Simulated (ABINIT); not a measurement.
**A GW chain in ABINIT: Li2O (Fm-3m)**

How does a plane-wave GW calculation on Li2O (Fm-3m) run from the first input to the gap?

Method: LDA and many-body steps on it, plane waves, in ABINIT 10.8.3.

### 1. Starting point

Symmetry: Fm-3m, No. 225, cubic system. The conventional cell has a = 4.610 Å, b = 4.610 Å, c = 4.610 Å, α = 90.00°, β = 90.00°, γ = 90.00°. Li has 4 O at 2.00 Å nearest. Nearest to O lie 8 Li at 2.00 Å. Farther neighbours and most contacts between anions are not listed.

Coordinates:

```cif
data_structure
_symmetry_space_group_name_H-M 'P 1'
_symmetry_Int_Tables_number 1
_cell_length_a 3.2598
_cell_length_b 3.2598
_cell_length_c 3.2598
_cell_angle_alpha 60.000
_cell_angle_beta 60.000
_cell_angle_gamma 60.000
_cell_volume 24.49
loop_
_atom_site_label
_atom_site_type_symbol
_atom_site_fract_x
_atom_site_fract_y
_atom_site_fract_z
_atom_site_occupancy
Li1 Li 0.25000 0.25000 0.25000 1
Li2 Li 0.75000 0.75000 0.75000 1
O3 O 0.00000 0.00000 0.00000 1
```

The cell and positions come from the Crystallography Open Database and are kept as given unless a step says otherwise.

### 2. Ground state

This step: ABINIT 10.8.3; DFT, LDA, plane waves, norm-conserving pseudopotentials.

The ground-state density comes first.

Input file run.abi:

```
acell 3*1.0 Angstrom
rprim 
  -0.000000000000 2.305000000000 2.305000000000
  2.305000000000 0.000000000000 2.305000000000
  2.305000000000 2.305000000000 -0.000000000000
ntypat 2
znucl 3 8
natom 3
typat 1 1 2
xred 
  0.250000000000 0.250000000000 0.250000000000
  0.750000000000 0.750000000000 0.750000000000
  0.000000000000 0.000000000000 0.000000000000
pp_dirpath "pseudos"
pseudos "Li.upf, O.upf"
ecut 36
ngkpt 8 8 8
nshiftk 1
shiftk 0 0 0
kptopt 1
chksymbreak 0
nband 11
occopt 1
tolvrs 1e-10
nstep 60
prtwf 0
optforces 0
optstress 0
indata_prefix "in"
outdata_prefix "out"
tmpdata_prefix "tmp"
```

Command:

```console
$ OMP_NUM_THREADS=1 mpirun -n 4 abinit run.abi > log
```

Numbers of over 12 decimals in the logs are rounded to 6 here.

The program printed:

```text
.Version 10.8.3 of ABINIT. v10.8.2 released Aug 2026.

 Symmetries : space group Fm -3 m (#225); Bravais cF (face-center cubic)
================================================================================
 Values of the parameters that define the memory need of the present run
     intxc =       0    ionmov =       0      iscf =       7    lmnmax =       5
     lnmax =       5     mgfft =      36  mpssoang =       3    mqgrid =    3001
     natom =       3  nloc_mem =       1    nspden =       1   nspinor =       1
    nsppol =       1      nsym =      48    n1xccc =    2501    ntypat =       2
    occopt =       1   xclevel =       1
-    mband =          11        mffmem =           1         mkmem =           8
       mpw =        1727          nfft =       46656          nkpt =          29
================================================================================
  Rough estimation (10% accuracy) of disk space for files :
================================================================================

--------------------------------------------------------------------------------
------------- Echo of variables that govern the present computation ------------
--------------------------------------------------------------------------------
 -outvars: echo values of preprocessed input variables --------
            acell      1.8897261259E+00  1.8897261259E+00  1.8897261259E+00 Bohr

      chksymbreak           0
             ecut      3.60000000E+01 Hartree
-          fftalg         312

              ixc       -1012
              kpt      0.00000000E+00  0.00000000E+00  0.00000000E+00
                       1.25000000E-01  0.00000000E+00  0.00000000E+00
                       2.50000000E-01  0.00000000E+00  0.00000000E+00
                       3.75000000E-01  0.00000000E+00  0.00000000E+00
                       5.00000000E-01  0.00000000E+00  0.00000000E+00
                       1.25000000E-01  1.25000000E-01  0.00000000E+00
                       2.50000000E-01  1.25000000E-01  0.00000000E+00
                       3.75000000E-01  1.25000000E-01  0.00000000E+00
                       5.00000000E-01  1.25000000E-01  0.00000000E+00
   [... 18 further rows ...]
                      -3.75000000E-01  5.00000000E-01  1.25000000E-01
                      -2.50000000E-01  5.00000000E-01  2.50000000E-01
         kptrlatt        8    0    0      0    8    0      0    0    8
          kptrlen      4.92804633E+01
P           mkmem           8
            natom           3
            nband          11
            ngfft          36      36      36
             nkpt          29
            nstep          60
             nsym          48
           ntypat           2
              occ      2.000000  2.000000  2.000000  2.000000  2.000000  2.000000
                       0.000000  0.000000  0.000000  0.000000  0.000000
        optforces           0
        optstress           0
            prtwf           0
            rprim     -0.0000000000E+00  2.3050000000E+00  2.3050000000E+00
[...]
spgroup         225

           tolvrs      1.00000000E-10

             xred      2.5000000000E-01  2.5000000000E-01  2.5000000000E-01
[...]
znucl        3.00000    8.00000

================================================================================

 chkinp: Checking input parameters for consistency.

================================================================================
== DATASET  1 ==================================================================
-   mpi_nproc: 4, omp_nthreads: 1 (-1 if OMP is not activated)

--- !DatasetInfo
iteration_state: {dtset: 1, }
dimensions: {natom: 3, nkpt: 29, mband: 11, nsppol: 1, nspinor: 1, nspden: 1, mpw: 1727, }
cutoff_energies: {ecut:  36.0, pawecutdg:  -1.0, }
electrons: {nelect:   1.20000000E+01, charge:   0.00000000E+00, occopt:   1.00000000E+00, tsmear:   1.00000000E-02, }

 Real(R)+Recip(G) space primitive vectors, cartesian coordinates (Bohr,Bohr^-1):
 R(1)=  0.0000000  4.3558187  4.3558187  G(1)= -0.1147890  0.1147890  0.1147890
 R(2)=  4.3558187  0.0000000  4.3558187  G(2)=  0.1147890 -0.1147890  0.1147890
 R(3)=  4.3558187  4.3558187  0.0000000  G(3)=  0.1147890  0.1147890 -0.1147890
 Unit cell volume ucvol=  1.6528726E+02 bohr^3
 Angles (23,13,12)=  6.00000000E+01  6.00000000E+01  6.00000000E+01 degrees

 getcut: wavevector=  0.0000  0.0000  0.0000  ngfft=  36  36  36
         ecut(hartree)=     36.000   => boxcut(ratio)=   2.16372

--- Pseudopotential description ------------------------------------------------
- Li Generated using ONCVPSP code by D. R. Hamann
-  3.00000   3.00000  180309                  znucl, zion, pspdat
12 -1012 1 -1 1944                            pspcod,pspxc,lmax,lloc,mmax
     nproj     2     2     0
  pspatm : epsatm=    2.61415252
         --- l  ekb(1:nproj) -->
[...]
pspatm: atomic psp has been read  and splines computed

- O Generated using ONCVPSP code by D. R. Hamann
-  8.00000   6.00000  201201                  znucl, zion, pspdat
12 -1012 2 -1 926                             pspcod,pspxc,lmax,lloc,mmax
     nproj     2     2     1
  pspatm : epsatm=    6.27558587
         --- l  ekb(1:nproj) -->
[...]
2   -1.033686
 pspatm: atomic psp has been read  and splines computed

   1.38046691E+02                                ecore*ucvol(ha*bohr**3)
--------------------------------------------------------------------------------

_setup2: Arith. and geom. avg. npw (full set) are    1705.467    1705.452

================================================================================

--- !BeginCycle
iteration_state: {dtset: 1, }
solver: {iscf: 7, nstep: 60, nline: 4, wfoptalg: 0, }
tolerances: {tolvrs: 1.00E-10, }

     iter   Etot(hartree)      deltaE(h)  residm     vres2
 ETOT  1  -30.744148941522    -3.074E+01 7.403E-02 5.212E+02
 ETOT  2  -30.672661218370     7.149E-02 1.105E-03 7.470E+02
 ETOT  3  -30.872519827774    -1.999E-01 5.577E-03 1.154E+01
 ETOT  4  -30.875203280460    -2.683E-03 2.803E-04 7.793E-02
 ETOT  5  -30.875220786895    -1.751E-05 7.702E-06 7.058E-03
 ETOT  6  -30.875222593706    -1.807E-06 1.104E-05 2.499E-05
 ETOT  7  -30.875222598582    -4.876E-09 2.516E-07 2.886E-06
 ETOT  8  -30.875222598908    -3.264E-10 4.313E-07 3.584E-08
 ETOT  9  -30.875222598922    -1.377E-11 9.662E-09 3.254E-10
 ETOT 10  -30.875222598923    -1.062E-12 1.786E-08 1.368E-12

 At SCF step   10       vres2   =  1.37E-12 < tolvrs=  1.00E-10 =>converged.

--- !ResultsGS
iteration_state: {dtset: 1, }
comment   : Summary of ground state results
lattice_vectors:
- [ -0.0000000,   4.3558187,   4.3558187, ]
- [  4.3558187,   0.0000000,   4.3558187, ]
- [  4.3558187,   4.3558187,  -0.0000000, ]
lattice_lengths: [   6.16006,    6.16006,    6.16006, ]
lattice_angles: [ 60.000,  60.000,  60.000, ] # degrees, (23, 13, 12)
lattice_volume:   1.6528726E+02
convergence: {deltae: -1.062E-12, res2:  1.368E-12, residm:  1.786E-08, diffor:  0.000E+00, }
etotal    :  -3.08752226E+01
entropy   :   0.00000000E+00
fermie    :   2.11466889E-02
cartesian_stress_tensor: null
pressure_GPa: null
xred      :
- [  2.5000E-01,   2.5000E-01,   2.5000E-01, Li]
- [  7.5000E-01,   7.5000E-01,   7.5000E-01, Li]
- [  0.0000E+00,   0.0000E+00,   0.0000E+00,  O]
cartesian_forces: null
force_length_stats: {min: null, max: null, mean: null, }

 Integrated electronic density in atomic spheres:
 ------------------------------------------------
 Atom  Sphere_radius  Integrated_density
[...]
3        2.00000          6.17558120
================================================================================

 ----iterations are completed or convergence reached----

 Mean square residual over all n,k,spin=   78.801E-12; max=  17.861E-09
 reduced coordinates (array xred) for    3 atoms
       0.250000000000      0.250000000000      0.250000000000
       0.750000000000      0.750000000000      0.750000000000
       0.000000000000      0.000000000000      0.000000000000
 rms dE/dt=  0.0000E+00; max dE/dt=  0.0000E+00; dE/dt below (all hartree)
    1       0.000000000000      0.000000000000      0.000000000000
    2       0.000000000000      0.000000000000      0.000000000000
    3       0.000000000000      0.000000000000      0.000000000000

 cartesian coordinates (angstrom) at end:
    1      1.152500     1.152500     1.152500
    2      3.457500     3.457500     3.457500
    3      0.000000     0.000000     0.000000
 length scales=  1.889726125908  1.889726125908  1.889726125908 bohr
              =  1.000000000000  1.000000000000  1.000000000000 angstroms
 prteigrs : about to open file out_EIG
 Fermi (or HOMO) energy (hartree) =   0.02115   Average Vxc (hartree)=  -0.37565
 Eigenvalues (hartree) for nkpt=  29  k points:
 kpt#   1, nband= 11, wtk=  0.00195, kpt=  0.0000  0.0000  0.0000 (reduced coord)
  -1.51679   -1.50300   -0.53255    0.02115    0.02115    0.02115    0.21616    0.44960
   0.44960    0.44960    0.71287
 prteigrs : prtvol=0 or 1, do not print more k-points.

--- !EnergyTerms
iteration_state     : {dtset: 1, }
comment             : Components of total free energy in Hartree
kinetic             :  2.14992211772524E+01
hartree             :  7.38413582422010E+00
xc                  : -7.41466230738813E+00
Ewald energy        : -1.86496015240044E+01
psp_core            :  8.35192554418203E-01
local_psp           : -2.28441399783778E+01
non_local_psp       : -1.16853683450434E+01
total_energy        : -3.08752225989230E+01
total_energy_eV     : -8.40157607569936E+02
band_energy         : -7.23516928893248E+00

== END DATASET(S) ==============================================================
================================================================================

 -outvars: echo values of variables after computation  --------
           etotal     -3.0875222599E+01
            nband          11
             nkpt          29
          spgroup         225
 [... the other variables as echoed above ...]

 Calculation completed.
```

It took 10 s on 4 MPI ranks of Arm Neoverse N1, shared host; peak memory 0.26 GiB; 40 s of CPU time.

Numbers from this step:

* total energy: -840.1576 eV
* gap: 4.840 eV
* k of the valence top: 0, 0, 0
* k of the conduction bottom: 0.5, 0.5, 0
* least direct gap: 5.306 eV

The gap is indirect, with the least direct gap 0.47 eV higher.

(Continued in part 2 of 3.)

[Paths, hosts, dates, memory and timing lines, banners, echoed tables and standing remarks are left out of the program output.]

[Logs are printed without paths, hosts, clocks, repeated set-up lines and the standing remarks that a program may print on its own settings, such as how far it seeks lower states.]

[Runs of the session that timed out or met a known fault of the program may be left out.]

[Hosts, paths, dates, database ids (printed as entryN), source tags and the programs' standing remarks are cut or masked in the printed files.]

[G0W0 gaps are taken among the corrected bands and points alone; a level outside them can change the order at an edge.]

[Where the unnamed code stands beside ABINIT at settings called matched, ABINIT's density can come from a denser mesh and the files from another edition; pairs whose starting gaps differed by over 0.03 eV were left out, so agreement reads better than it is.]
